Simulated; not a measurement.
# The complex V_Al-H4 in AlP (F-43m) at charge 0, part 2 of 2

Wanted: the geometry of V_Al-H4 at charge 0 in AlP (F-43m), and the states that it brings. We take a cell of 64 host atoms with 1 Al taken out and 4 H put in.

Plane-wave PAW DFT, PBE; relaxation and single points of a defect supercell.

So far. Step 3 (Levels and charges at this geometry): Under PBE at the first k-point of a 2×2×2 shifted mesh, the highest filled state is spin up, spread over 61 of 67 atoms, and the lowest empty one, 0.08 eV above it, is spin up, spread over 63 of 67 atoms.

**3. Levels and charges at this geometry (continued)**

Electrostatic potential energy in the ac plane at fractional y = 0.500, through the centre, with atoms of Al within 0.45 Å of it. With pseudopotentials it is smooth inside the atoms' cores, unlike the true potential.

Values in units of 1e0 eV, 13 rows by 16 columns, each cell a mean:
```
-7.8 -0.7  7.7  9.0  9.1  8.3  2.9 -7.8 -7.9 -0.6  7.7  9.0  9.1  8.3  3.0 -7.8
 5.2  6.8  6.8  5.1  4.8  6.7  6.9  5.6  5.2  6.8  7.0  5.5  4.5  6.5  6.9  5.6
 9.1  8.2  1.9 -8.1 -8.0 -0.1  7.8  9.0  9.1  8.4  3.7 -7.8 -7.6 -2.4  7.4  9.0
 9.3  8.3  0.9 -8.3 -7.6 -1.4  7.9  9.2  9.3  8.5  2.9 -8.6 -6.7 -3.8  7.4  9.2
 7.2  7.4  6.4  3.0  2.5  6.2  7.9  8.6  8.7  8.2  6.9  3.6  2.0  5.7  7.3  7.3
-6.5  1.9  7.7  8.8  8.8  8.6  7.4  6.6  7.0  6.9  8.4  8.8  8.8  8.1  4.4 -5.3
-5.2 -3.9  7.7  9.3  9.3  9.0  7.8  6.9  7.2  7.4  8.8  9.3  9.3  8.5  0.7 -7.9
-3.1  4.1  7.6  8.4  8.4  8.3  7.5  7.1  7.4  7.2  8.2  8.4  8.4  7.9  5.5 -1.6
 8.2  7.8  5.7 -0.5 -1.5  4.9  7.9  8.8  9.0  8.4  6.5  0.7 -1.8  4.1  7.4  8.2
 9.3  8.3  0.0 -7.7 -6.2 -2.8  7.8  9.2  9.3  8.6  2.5 -8.7 -4.8 -5.3  7.3  9.2
 8.8  8.1  3.4 -6.6 -7.1  1.7  7.7  8.8  8.8  8.2  4.7 -5.8 -7.4 -0.3  7.4  8.8
 1.7  5.7  7.2  6.8  6.8  7.3  6.4  2.7  1.6  5.7  7.2  6.9  6.6  7.2  6.5  2.8
-6.8 -2.7  7.7  9.2  9.3  8.4  1.6 -8.4 -6.9 -2.7  7.7  9.2  9.3  8.4  1.8 -8.3
```
Columns run along a (11.0 Å; values clipped at the 3rd and 97th percentile), rows up along c (11.0 Å). Atoms in or near the plane, at fractional coordinates: Al at (0.00, 0.00), Al at (0.25, 0.24), Al at (0.00, 0.50), Al at (0.25, 0.75), Al at (0.50, 0.00), Al at (0.76, 0.24), Al at (0.76, 0.75).

**4. One more run at this charge**

The first relaxation is repeated from another random start, with a change in its input.

The input, q0_M1.try0/input.yaml:

```yaml
crystal:
  lattice:
    - [11.01445076, 0.0, 0.0]
    - [0.0, 0.0, -11.01445076]
    - [0.0, 11.01445076, 0.0]
  atoms:
    - { symbol: Al, position: [0.0, 0.0, 0.0] }
    - { symbol: Al, position: [0.0, 0.25, 0.25] }
[... 5 atom lines left out ...]
    - { symbol: P, position: [0.375, 0.375, 0.375] }
[... 22 atom lines left out ...]
    - { symbol: P, position: [0.375, 0.625, 0.625] }
[... 10 atom lines left out ...]
    - { symbol: Al, position: [0.5, 0.25, 0.75] }
[... 1 atom line left out ...]
    - { symbol: Al, position: [0.75, 0.25, 0.5] }
[... 1 atom line left out ...]
    - { symbol: P, position: [0.625, 0.375, 0.625] }
[... 3 atom lines left out ...]
    - { symbol: Al, position: [0.5, 0.75, 0.25] }
    - { symbol: Al, position: [0.75, 0.5, 0.25] }
[... 1 atom line left out ...]
    - { symbol: P, position: [0.625, 0.625, 0.375] }
[... 10 atom lines left out ...]
    - { symbol: H, position: [0.450467, 0.450467, 0.450467] }
    - { symbol: H, position: [0.450467, 0.549533, 0.549533] }
    - { symbol: H, position: [0.549533, 0.450467, 0.549533] }
    - { symbol: H, position: [0.549533, 0.549533, 0.450467] }
  host:
    repeats: [2, 2, 2]
    atoms:
      - { symbol: Al, position: [0.0, 0.0, 0.0] }
      - { symbol: Al, position: [0.0, 0.5, 0.5] }
      # ... 6 more atoms of the perfect host
basis:
  ecutwfc: 420
  xc_grid: 2
hamiltonian:
  xc: pbe
kpoints:
  mp_grid: { grid: [1, 1, 1] }
magnetization:
  spin_polarized: true
  initial_magnetization: 1
  spin_locking: { lock_magnetization: hard }
scf:
  occupations: { method: fermi_dirac, width: 0.01 }
  max_iter: 100
output:
  forces: true
  charged_corrections:
    epsilon: 8.12
    static_epsilon: 10.38
    defect_position: [0.5, 0.5, 0.5]
relax:
  f_tol: 0.01
  max_steps: 40
  random_displacement: { amplitude: 0.1, seed: 6503 }
```

Run with:

```bash
$ dft run input.yaml --threads 4 --pin off --max-ram 7536MiB --backend cpu --events-out ev --progress --plain --runs-dir out
```

Run time: 70 s. Hardware: 4 threads of Arm Neoverse V2, shared host; peak memory 1.7 GiB; 4.6 min of CPU time.

The change under test: another random start. Keys that steer the run, such as step limits, occupations and the start, can differ too, as the input shows.

Relaxation path:

| step | energy less that of the first step (eV) | largest force component (eV/Å) |
| --- | --- | --- |
| 1 | 0.0000 | 2.1549 |
| 2 | -3.4349 | 0.7659 |
| 3 | -4.1508 | 0.1038 |
| 4 | -3.9261 | 0.4083 |
| 5 | -4.1635 | 0.0230 |
| 6 | -4.1660 | 0.0177 |
| 7 | -4.1632 | 0.0574 |
| 8 | -4.1665 | 0.0035 |

Relaxation steps 4, 7 were tried and not accepted.

The atoms that moved most (Å, from the sites as typed, ahead of the random displacement, the mean shift of all atoms taken out):

```
atom      dx      dy      dz  length
 H65  -0.174   0.175  -0.177   0.304
 P31  -0.162   0.161  -0.163   0.281
 H66   0.157   0.155   0.161   0.273
 H67   0.163  -0.159  -0.151   0.273
 H64  -0.157  -0.159   0.157   0.273
 P46   0.146   0.138   0.147   0.249
 P53   0.147  -0.146  -0.137   0.249
  P8  -0.138  -0.146   0.146   0.249
```

With the change (another random start) the relaxation ends 0.000 eV below the first, level with it.

From the caveats of place-levels on the PBE run of this state at a 2×2×2 shifted mesh, each cut to its opening words:

- charge 0 (1 μB): a band-filling correction moves a carrier to the host's band edge, which changes its energy by -0.198 eV

The relaxation ends 62 meV an atom lower than the displaced start, with a largest force component of 0.0035 eV/Å.

**5. Results**

| Quantity | Value |
| --- | --- |
| charge | 0 |
| total moment | 1.00 μB, locked in the input |
| energy gained in the first finished relaxation of this state as set up | 1.86 eV, from the start as set up |
| largest displacement from the places given at the start | 0.30 Å |
| atoms nearest to the centre | H 1.21, H 1.22, H 1.22, H 1.25, P 2.63, P 2.63, P 2.64, P 2.67 Å |
| highest filled state at the first k-point | spin up, spread over 61 of 67 atoms |
| lowest empty state at the first k-point | 0.08 eV above it, spin up, spread over 63 of 67 atoms |

What this shows: At charge 0 the cell relaxes by 1.86 eV from its start (a figure that depends in part on that start) in its first finished relaxation; after the last one (PBE) atoms stand up to 0.30 Å from the places given at the start; at the first k-point the highest filled state is spread over 61 of 67 atoms and the lowest empty one lies 0.08 eV above it. place-levels (PBE) holds charge 0 at 1 μB, and puts (+1/0) at 1.71 eV (with band filling) above the valence top, with a gap of 1.63 eV. The energy fell by 1.863 eV from the randomly displaced start; against the sites as typed, H67 ends farthest off, by 0.30 Å, once the mean shift is taken out. Under PBE at a 2×2×2 shifted mesh, the place-levels run that reads this state adds a band-filling term of -0.20 eV, which it does where it finds carriers beyond a band edge of the host. Under PBE the spin or a carrier reads as spread out; as far as it is, those hyperfine couplings shrink as the cell grows and aren't those of a centre alone. With the change (another random start) the relaxation ends 0.000 eV below the first, level with it. Keep in mind: PBE makes the gap too small and tends to spread out bound carriers.

[Logs are printed without paths, hosts, clocks, repeated set-up lines and the standing remarks that a program may print on its own settings, such as how far it seeks lower states.]

[Hosts, paths, dates, database ids (printed as entryN), source tags and the programs' standing remarks are cut or masked in the printed files.]

[A defect's name tells the site on which it was built; relaxed atoms can leave that site.]

[For some hosts the program warned that the k-mesh of the response run may be too coarse for force constants and the static dielectric constant; such warnings are not shown here.]
